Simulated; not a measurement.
# MgB2 (P6/mmm): cost and accuracy of phonon frequencies, part 2 of 3

Wanted: the same phonon run on MgB2 (P6/mmm) at several levels of theory.

DFT PBEsol, scalar-relativistic, plane waves, PAW (the session's first sound run).

So far. Step 3 (Relaxing to small forces for the phonons): The forces vanish by symmetry and the pressure is 0.004 GPa, within the tolerances set. The cell now holds 9.48 Å³/atom.

### Step 4. Phonons at this level, cutoff 420 eV, level PBEsol, PAW

Phonons at the base level, against which the other rungs are read.

File input.yaml:

```yaml
crystal:
  lattice:
    - [3.0621348702, 0.0, 0.0]
    - [-1.5310674351, 2.6518865874, 0.0]
    - [0.0, 0.0, 3.5030699025]
  atoms:
    - { symbol: Mg, position: [0.0, 0.0, 0.0] }
    - { symbol: B, position: [0.3333333333, 0.6666666667, 0.5] }
    - { symbol: B, position: [0.6666666667, 0.3333333333, 0.5] }
kpoints:
  mp_grid: { grid: [15, 15, 12] }
hamiltonian:
  xc: pbesol
scf:
  occupations: { method: methfessel_paxton, width: 0.2 }
output:
  eigenvalues: true
phonons:
  method: dfpt
```

Launch:

```sh
$ dft run input.yaml --threads 4 --pin off --max-ram 16384MiB --backend cpu --events-out ev --progress --plain --runs-dir out
```

Numbers of over 12 decimals in the logs are rounded to 6 here.

The program printed:

```text
zone centre: on kpoints.mp_grid the ground state, and the responses unless they are solved on pairs of k-points, stand on 448 of the mesh's 2700 k-points, reduced under 4 symmetry operations, with k and −k counted as one. Each operation leaves every solved displacement unchanged or reverses it
[...]
Crystal: 3 atoms, lattice volume = 28.446 Å³
Basis set: ecut = 420 eV, 563 PW (Γ), exchange–correlation on 48×48×48 points (8 copies of the dense FFT grid, shifted against one another)
Bands: 12, of which v1, the nominal top of the filled ones, is band 8 counted from 1 (7 counted from 0)
Symmetry: 24 space group operations
k-points: 448 of 2700 (irreducible under 4 space group operations, time reversal used)
[...]
SCF iter   1: F=—  HF=-2217.791324 eV  |F-HF|=—  |Δ(HF+E_count)|=         —  Δρ=4.13e-3  dr2=6.40e-3  ethr=1.77e-3  ⟨swp⟩=5.0  Hψ=27998  notcnv=0
[...]
SCF iter   8: F=-2217.789608 eV  HF=-2217.789608 eV  |F-HF|=4.55e-13  |Δ(HF+E_count)|=  9.09e-12  S|Δr|=    0.00e0  Δρ=2.98e-8  dr2=8.27e-14  ethr=1.00e-12  ⟨swp⟩=5.0  Hψ=19935  notcnv=0
[...]
SCF 1 converged in 8 iterations: F = -2217.789608 eV  dr2 = 8.27e-14
[...]
DFPT response loops at Γ: preconditioner auto → Kerker (q_TF=auto, 2.479 Å⁻¹) (partly filled bands, converged f_vac=0.000); β = 1.00, the filter's whole step (`scf.mixing.beta` (0.50) is not read by the response loops under this deck's `scf.mixing.preconditioner`; to damp them name `kerker` or `kerker_dos`, under which they read `scf.mixing.beta`, and type it under 1.00, their step now; both keys bind the ground state too); Broyden in place of MSR1
SCF converged after 8 iterations
[...]
Free energy (F): -2217.789608 eV
[...]
Internal energy: -2217.788268 eV  (E = F + TS)
E sigma→0 (E₀):  -2217.789273 eV
Entropy (-TS):   -0.001340 eV (-0.447 meV/atom)
Fermi energy:    9.384694 eV
[...]
--- Band table (eV; the first three rows and the last of 448) ---
  k-point 0: bands = [... 4 lower, -3.1319, 6.4040, 9.7907, 9.7907, 11.0367, 15.7742, 15.7742, 17.7439]
  k-point 1: bands = [... 4 lower, -3.0704, 5.9122, 9.8146, 9.8146, 11.6702, 15.7942, 15.7942, 17.7242]
  k-point 2: bands = [... 4 lower, -2.8905, 4.8866, 9.8807, 9.8807, 13.1194, 15.8497, 15.8497, 17.6717]
  k-point 447: bands = [... 4 lower, 0.7630, 4.6863, 4.9784, 5.9014, 9.7154, 14.7048, 18.1071, 20.2196]
--- Phonons (Γ-DFPT): 4 representative perturbations + reference, on 448 of 2700 k-points (Σ response iterations 12) ---
  k mesh reduced under 4 symmetry operations, with k and −k counted as one. Each operation leaves every solved displacement unchanged or reverses it
  ASR residual: 5.445e-5 → 0.000e0 eV/Å²; symmetrization residual: 1.512e-6 eV/Å²
  ASR residual per site (eV/Å²): 5.45e-5 1.03e-5 1.03e-5
  Γ frequencies (cm⁻¹): 0.00 0.00 0.00 339.15 339.15 408.01 590.14 590.14 691.76
  non-analytic LO–TO correction: not included (Born effective charges unavailable; polar crystals: no LO–TO splitting at Γ)
```

The job ended after 15 s (4 threads of Arm Neoverse V1, shared host; peak memory 0.71 GiB).

In the SCF lines HF is the Harris–Foulkes energy and dr2 the Hartree energy of the density residual, in eV; the loop may stop once dr2 is under the threshold and the program's other checks hold. Hψ counts applications of the Hamiltonian.

Numbers from this step:

| Item | Value |
| --- | --- |
| sum-rule residual before enforcement | 5.45e-5 eV/Å² |
| point group | 6/mmm |
| highest optical mode at the zone centre (no LO-TO term) | 691.8 cm⁻¹ |
| lowest optical zone-centre mode | 339.1 cm⁻¹ |

Patterns of degenerate modes are one choice out of their space. Modes at Γ, with each element's share of the kinetic energy:

```
mode  frequency (cm⁻¹)  symmetry  Mg %  B %
   1               0.0  acoustic    53   47
   2               0.0  acoustic    53   47
   3               0.0  acoustic    53   47
   4             339.1       E1u    47   53
   5             339.1       E1u    47   53
   6             408.0       A2u    47   53
   7             590.1       E2g     0  100
   8             590.1       E2g     0  100
   9             691.8       B1g     0  100
```

Displacements in mode 4 (339.1 cm⁻¹), the largest set to 1:
```
Mg1  0.00  0.89  0.00
B2   0.00 -1.00  0.00
B3   0.00 -1.00  0.00
```

Displacements in mode 9 (691.8 cm⁻¹), the largest set to 1:
```
Mg1  0.00  0.00  0.00
B2   0.00  0.00  1.00
B3   0.00  0.00 -1.00
```

Acoustic zeros apart, the lowest mode solved is real, 339 cm⁻¹.

### Step 5. Relaxation at the next level, cutoff 420 eV, level LDA, PAW

LDA is the simplest rung. It overbinds, so a smaller cell is to be expected. The cell is relaxed at this level first, starting from the base cell; the level goes from PBEsol, PAW to LDA, PAW.

This step: DFT LDA, scalar-relativistic, plane waves, PAW.

input.yaml: that of step 4 with these lines changed.

```diff
@@ -12,3 +12,3 @@
 hamiltonian:
-  xc: pbesol
+  xc: lda
 scf:
@@ -16,4 +16,9 @@
 output:
+  forces: true
+  stress: true
   eigenvalues: true
-phonons:
-  method: dfpt
+relax:
+  adjacent_minimum: "off"
+  f_tol: 0.001
+  max_steps: 60
+  cell: { stress_tol: 0.01 }
```

The program printed:

```text
[...]
Crystal: 3 atoms, lattice volume = 28.446 Å³
Basis set: ecut = 420 eV, 563 PW (Γ)
Bands: 12, of which v1, the nominal top of the filled ones, is band 8 counted from 1 (7 counted from 0)
Symmetry: 24 space group operations
[...]
k-points: 189 of 2700
[...]
--- Relaxed structure (6 steps of the walk, 6 accepted, 2 SCFs on fresh bases) ---
[...]
cell:  # Å, volume = 27.5855 Å³
    - [3.034692, 0, 0]
    - [-1.517346, 2.628121, -1.0604007420421354e-18]
    - [0, -1.4007604780992124e-18, 3.458762]
  atoms:
    - { symbol: Mg, position: [0, 0, 0] }
    - { symbol: B, position: [0.333333, 0.666667, 0.5] }
    - { symbol: B, position: [0.666667, 0.333333, 0.5] }
[key lines of the parts left out:]
SCF converged after 4 iterations
Free energy (F): -2201.600566 eV
Fermi energy:    9.558959 eV
P = ⅓ Tr σ = -0.0009 GPa (-0.009 kbar)
```

Run time: 8.7 s. Hardware: 4 threads; peak memory 0.36 GiB.

Relaxation path:

```
step  energy less that of the first step (eV)  largest force component (eV/Å)  pressure (GPa)  volume (Å³)
   1                                   0.0000                          0.0000           -4.63        28.45
   2                                  -0.0116                          0.0000           -1.66        27.87
   3                                  -0.0135                          0.0000            0.08        27.58
   4                                  -0.0135                          0.0000            0.00        27.59
   5                                  -0.0135                          0.0000            0.00        27.59
  6*                                  -0.0125                          0.0000           -0.04        27.59
   7                                  -0.0125                          0.0000            0.00        27.59
  8*                                  -0.0125                          0.0000            0.00        27.59
```

Relaxation steps marked * repeat the geometry before them on a plane-wave basis chosen anew for their cell, so energy and pressure can jump there.

Forces are held to the 24 operations that the run works with; a distortion that breaks them can't arise in this run.

```
conventional cell, symmetrised  before  after  change
                         a (Å)   3.062  3.035  -0.9 %
                         b (Å)   3.062  3.035  -0.9 %
                         c (Å)   3.503  3.459  -1.3 %
              volume (Å³/atom)    9.48   9.20  -3.0 %
```

The relaxed structure:

```cif
data_structure
_symmetry_space_group_name_H-M 'P 1'
_symmetry_Int_Tables_number 1
_cell_length_a 3.0347
_cell_length_b 3.0347
_cell_length_c 3.4588
_cell_angle_alpha 90.000
_cell_angle_beta 90.000
_cell_angle_gamma 120.000
_cell_volume 27.59
loop_
_atom_site_label
_atom_site_type_symbol
_atom_site_fract_x
_atom_site_fract_y
_atom_site_fract_z
_atom_site_occupancy
Mg1 Mg 0.00000 0.00000 0.00000 1
B2 B 0.33333 0.66667 0.50000 1
B3 B 0.66667 0.33333 0.50000 1
```

This step gave:

| Item | Value |
| --- | --- |
| pressure | -9.44e-4 GPa |
| volume per atom | 9.195 Å³ |

The volume is 9.20 Å³/atom, -3.0 % against the base level.

### Step 6. Phonons at this level, cutoff 420 eV, level LDA, PAW

Phonons at this level's own cell.

input.yaml, the sections that differ from step 5:

```yaml
crystal:
  lattice:
    - [3.0346923206, 0.0, 0.0]
    - [-1.5173461603, 2.6281206423, 0.0]
    - [0.0, 0.0, 3.4587624958]
  atoms:
    - { symbol: Mg, position: [0.0, 0.0, 0.0] }
    - { symbol: B, position: [0.3333333333, 0.6666666667, 0.5] }
    - { symbol: B, position: [0.6666666667, 0.3333333333, 0.5] }
output:
  eigenvalues: true
phonons:
  method: dfpt
# kpoints, hamiltonian, scf: as in step 5
# relax: removed
```

The program printed:

```text
[...]
Crystal: 3 atoms, lattice volume = 27.585 Å³
Basis set: ecut = 420 eV, 539 PW (Γ), exchange–correlation on 48×48×48 points (8 copies of the dense FFT grid, shifted against one another)
Bands: 12, of which v1, the nominal top of the filled ones, is band 8 counted from 1 (7 counted from 0)
Symmetry: 24 space group operations
k-points: 448 of 2700 (irreducible under 4 space group operations, time reversal used)
[...]
k-point 2: bands = [... 4 lower, -2.7714, 5.0369, 10.0420, 10.0420, 13.4800, 16.1143, 16.1143, 18.1334]
  k-point 447: bands = [... 4 lower, 0.9590, 4.8914, 5.0886, 6.0461, 9.8836, 14.9813, 18.4966, 20.6673]
[...]
ASR residual: 5.937e-5 → 0.000e0 eV/Å²; symmetrization residual: 1.377e-6 eV/Å²
  ASR residual per site (eV/Å²): 5.94e-5 1.64e-5 1.64e-5
  Γ frequencies (cm⁻¹): 0.00 0.00 0.00 346.77 346.77 415.16 595.91 595.91 708.58
[...]
[key lines of the parts left out:]
SCF converged after 8 iterations
Free energy (F): -2201.600567 eV
Fermi energy:    9.558959 eV
```

It took 15 s on 4 threads; peak memory 0.69 GiB.

The highest optical mode at the zone centre (no LO-TO term) is 708.6 cm⁻¹, +16.8 cm⁻¹ against the base run, at a volume -3.0 % from the base. Acoustic zeros apart, the lowest mode solved is real, 347 cm⁻¹.

### Step 7. Relaxation at the next level, cutoff 420 eV, level PBE, PAW

PBE is the common GGA; it tends to give cells a little large. The cell is relaxed at this level first, starting from the base cell; the level goes from PBEsol, PAW to PBE, PAW.

This step: DFT PBE, scalar-relativistic, plane waves, PAW.

File input.yaml:

```yaml
crystal:
  lattice:
    - [3.0621348702, 0.0, 0.0]
    - [-1.5310674351, 2.6518865874, 0.0]
    - [0.0, 0.0, 3.5030699025]
  atoms:
    - { symbol: Mg, position: [0.0, 0.0, 0.0] }
    - { symbol: B, position: [0.3333333333, 0.6666666667, 0.5] }
    - { symbol: B, position: [0.6666666667, 0.3333333333, 0.5] }
kpoints:
  mp_grid: { grid: [15, 15, 12] }
hamiltonian:
  xc: pbe
scf:
  occupations: { method: methfessel_paxton, width: 0.2 }
output:
  forces: true
  stress: true
  eigenvalues: true
relax:
  adjacent_minimum: "off"
  f_tol: 0.001
  max_steps: 60
  cell: { stress_tol: 0.01 }
```

The program printed:

```text
[...]
Crystal: 3 atoms, lattice volume = 28.446 Å³
Basis set: ecut = 420 eV, 563 PW (Γ), exchange–correlation on 48×48×48 points (8 copies of the dense FFT grid, shifted against one another)
Bands: 12, of which v1, the nominal top of the filled ones, is band 8 counted from 1 (7 counted from 0)
Symmetry: 24 space group operations
[...]
k-points: 189 of 2700
[...]
--- Relaxed structure (6 steps of the walk, 6 accepted, 2 SCFs on fresh bases) ---
[...]
cell:  # Å, volume = 28.8798 Å³
    - [3.073251, 0, 0]
    - [-1.536625, 2.661513, 5.659488665665816e-19]
    - [0, 7.476030273090956e-19, 3.530756]
  atoms:
    - { symbol: Mg, position: [0, 0, 0] }
    - { symbol: B, position: [0.333333, 0.666667, 0.5] }
    - { symbol: B, position: [0.666667, 0.333333, 0.5] }
[key lines of the parts left out:]
SCF converged after 5 iterations
Free energy (F): -2236.023024 eV
Fermi energy:    9.280131 eV
P = ⅓ Tr σ = 0.0001 GPa (0.001 kbar)
```

The job ended after 8.5 s (4 threads; peak memory 0.37 GiB).

The steps of the relaxation:

```
step  energy less that of the first step (eV)  largest force component (eV/Å)  pressure (GPa)  volume (Å³)
   1                                   0.0000                          0.0000            2.19        28.45
   2                                  -0.0023                          0.0000            0.74        28.74
   3                                  -0.0025                          0.0000           -0.03        28.88
   4                                  -0.0025                          0.0000            0.00        28.88
   5                                  -0.0025                          0.0000            0.00        28.88
  6*                                  -0.0030                          0.0000            0.02        28.88
   7                                  -0.0030                          0.0000            0.00        28.88
  8*                                  -0.0030                          0.0000            0.00        28.88
```

Relaxation steps marked * repeat the geometry before them on a plane-wave basis chosen anew for their cell, so energy and pressure can jump there.

The run keeps the 24 symmetry operations that it works with, so distortions that break them were not tested.

```
conventional cell, symmetrised  before  after  change
                         a (Å)   3.062  3.073  +0.4 %
                         b (Å)   3.062  3.073  +0.4 %
                         c (Å)   3.503  3.531  +0.8 %
              volume (Å³/atom)    9.48   9.63  +1.5 %
```

Final coordinates:

```xyz
3
Lattice="3.0733 0.0000 0.0000 -1.5366 2.6615 0.0000 0.0000 0.0000 3.5308" Properties=species:S:1:pos:R:3 pbc="T T T"
Mg    0.0000    0.0000    0.0000
B     0.0000    1.7743    1.7654
B     1.5366    0.8872    1.7654
```

The volume is 9.63 Å³/atom, +1.5 % against the base level.

The cell grew by 1.5 % in volume.

### Step 8. Phonons at this level, cutoff 420 eV, level PBE, PAW

Phonons at this level's own cell.

input.yaml, the sections that differ from step 7:

```yaml
crystal:
  lattice:
    - [3.0732508411, 0.0, 0.0]
    - [-1.5366254206, 2.6615133006, 0.0]
    - [0.0, 0.0, 3.5307561333]
  atoms:
    - { symbol: Mg, position: [0.0, 0.0, 0.0] }
    - { symbol: B, position: [0.3333333333, 0.6666666667, 0.5] }
    - { symbol: B, position: [0.6666666667, 0.3333333333, 0.5] }
output:
  eigenvalues: true
phonons:
  method: dfpt
# kpoints, hamiltonian, scf: as in step 7
# relax: removed
```

The program printed:

```text
[...]
Crystal: 3 atoms, lattice volume = 28.880 Å³
Basis set: ecut = 420 eV, 563 PW (Γ), exchange–correlation on 48×48×48 points (8 copies of the dense FFT grid, shifted against one another)
Bands: 12, of which v1, the nominal top of the filled ones, is band 8 counted from 1 (7 counted from 0)
Symmetry: 24 space group operations
k-points: 448 of 2700 (irreducible under 4 space group operations, time reversal used)
[...]
k-point 2: bands = [... 4 lower, -2.9252, 4.8002, 9.7643, 9.7643, 12.9133, 15.7463, 15.7463, 17.4626]
  k-point 447: bands = [... 4 lower, 0.6748, 4.5776, 4.9403, 5.8325, 9.6499, 14.5754, 17.9530, 20.0033]
[...]
ASR residual: 4.497e-5 → 0.000e0 eV/Å²; symmetrization residual: 1.656e-6 eV/Å²
  ASR residual per site (eV/Å²): 4.50e-5 4.30e-6 4.30e-6
  Γ frequencies (cm⁻¹): 0.00 0.00 0.00 329.67 329.67 397.20 569.30 569.30 686.18
[...]
[key lines of the parts left out:]
SCF converged after 10 iterations
Free energy (F): -2236.023024 eV
Fermi energy:    9.280131 eV
```

The job ended after 15 s (4 threads; peak memory 0.71 GiB; 57 s of CPU time).

The highest optical mode at the zone centre (no LO-TO term) is 686.2 cm⁻¹, -5.6 cm⁻¹ against the base run, at a volume +1.5 % from the base. Acoustic zeros apart, the lowest mode solved is real, 330 cm⁻¹.

### Step 9. Relaxation at the next level, cutoff 420 eV, level PBE+D3(BJ), PAW

PBE is the common GGA; it tends to give cells a little large. A dispersion correction is added, which pulls weakly bound parts together and so changes the cell and the soft modes. The cell is relaxed at this level first, starting from the base cell; the level goes from PBEsol, PAW to PBE+D3(BJ), PAW. More than one thing changes, so a shift can't be laid on one alone.

This step: DFT PBE+D3(BJ), scalar-relativistic, plane waves, PAW.

File input.yaml:

```yaml
crystal:
  lattice:
    - [3.0621348702, 0.0, 0.0]
    - [-1.5310674351, 2.6518865874, 0.0]
    - [0.0, 0.0, 3.5030699025]
  atoms:
    - { symbol: Mg, position: [0.0, 0.0, 0.0] }
    - { symbol: B, position: [0.3333333333, 0.6666666667, 0.5] }
    - { symbol: B, position: [0.6666666667, 0.3333333333, 0.5] }
kpoints:
  mp_grid: { grid: [15, 15, 12] }
hamiltonian:
  xc: pbe
  dispersion: d3bj
scf:
  occupations: { method: methfessel_paxton, width: 0.2 }
output:
  forces: true
  stress: true
  eigenvalues: true
relax:
  adjacent_minimum: "off"
  f_tol: 0.001
  max_steps: 60
  cell: { stress_tol: 0.01 }
```

The program printed:

```text
[...]
Crystal: 3 atoms, lattice volume = 28.446 Å³
Basis set: ecut = 420 eV, 563 PW (Γ), exchange–correlation on 48×48×48 points (8 copies of the dense FFT grid, shifted against one another)
Bands: 12, of which v1, the nominal top of the filled ones, is band 8 counted from 1 (7 counted from 0)
Symmetry: 24 space group operations
[...]
k-points: 189 of 2700
[...]
--- Relaxed structure (6 steps of the walk, 6 accepted, 2 SCFs on fresh bases) ---
[...]
cell:  # Å, volume = 27.9124 Å³
    - [3.046178, 0, 0]
    - [-1.523089, 2.638067, -6.711810165463678e-19]
    - [0, -8.866118292392221e-19, 3.473409]
  atoms:
    - { symbol: Mg, position: [0, 0, 0] }
    - { symbol: B, position: [0.333333, 0.666667, 0.500000] }
    - { symbol: B, position: [0.666667, 0.333333, 0.500000] }
[key lines of the parts left out:]
SCF converged after 4 iterations
Free energy (F): -2236.889636 eV
Fermi energy:    9.659405 eV
P = ⅓ Tr σ = 0.0007 GPa (0.007 kbar)
```

Wall time 8.6 s (4 threads); peak memory 0.37 GiB.

The steps of the relaxation:

```
step  energy less that of the first step (eV)  largest force component (eV/Å)  pressure (GPa)  volume (Å³)
   1                                   0.0000                          0.0000           -2.80        28.45
   2                                  -0.0045                          0.0000           -1.00        28.09
   3                                  -0.0053                          0.0000            0.05        27.91
   4                                  -0.0053                          0.0000            0.00        27.92
   5                                  -0.0053                          0.0000            0.00        27.92
  6*                                  -0.0047                          0.0000           -0.02        27.92
   7                                  -0.0047                          0.0000            0.00        27.91
  8*                                  -0.0047                          0.0000            0.00        27.91
```

Relaxation steps marked * repeat the geometry before them on a plane-wave basis chosen anew for their cell, so energy and pressure can jump there.

Forces are held to the 24 operations that the run works with; a distortion that breaks them can't arise in this run.

```
conventional cell, symmetrised  before  after  change
                         a (Å)   3.062  3.046  -0.5 %
                         b (Å)   3.062  3.046  -0.5 %
                         c (Å)   3.503  3.473  -0.8 %
              volume (Å³/atom)    9.48   9.30  -1.9 %
```

Final coordinates:

```
Mg B
1.0
     3.04618    0.00000    0.00000
    -1.52309    2.63807    0.00000
     0.00000    0.00000    3.47341
Mg B
1 2
Direct
  0.00000 0.00000 0.00000
  0.33333 0.66667 0.50000
  0.66667 0.33333 0.50000
```

The volume is 9.30 Å³/atom, -1.9 % against the base level.

[end of part 2 of 3]

[Logs are printed without paths, hosts, clocks, repeated set-up lines and the standing remarks that a program may print on its own settings, such as how far it seeks lower states.]

[Hosts, paths, dates, database ids (printed as entryN), source tags and the programs' standing remarks are cut or masked in the printed files.]
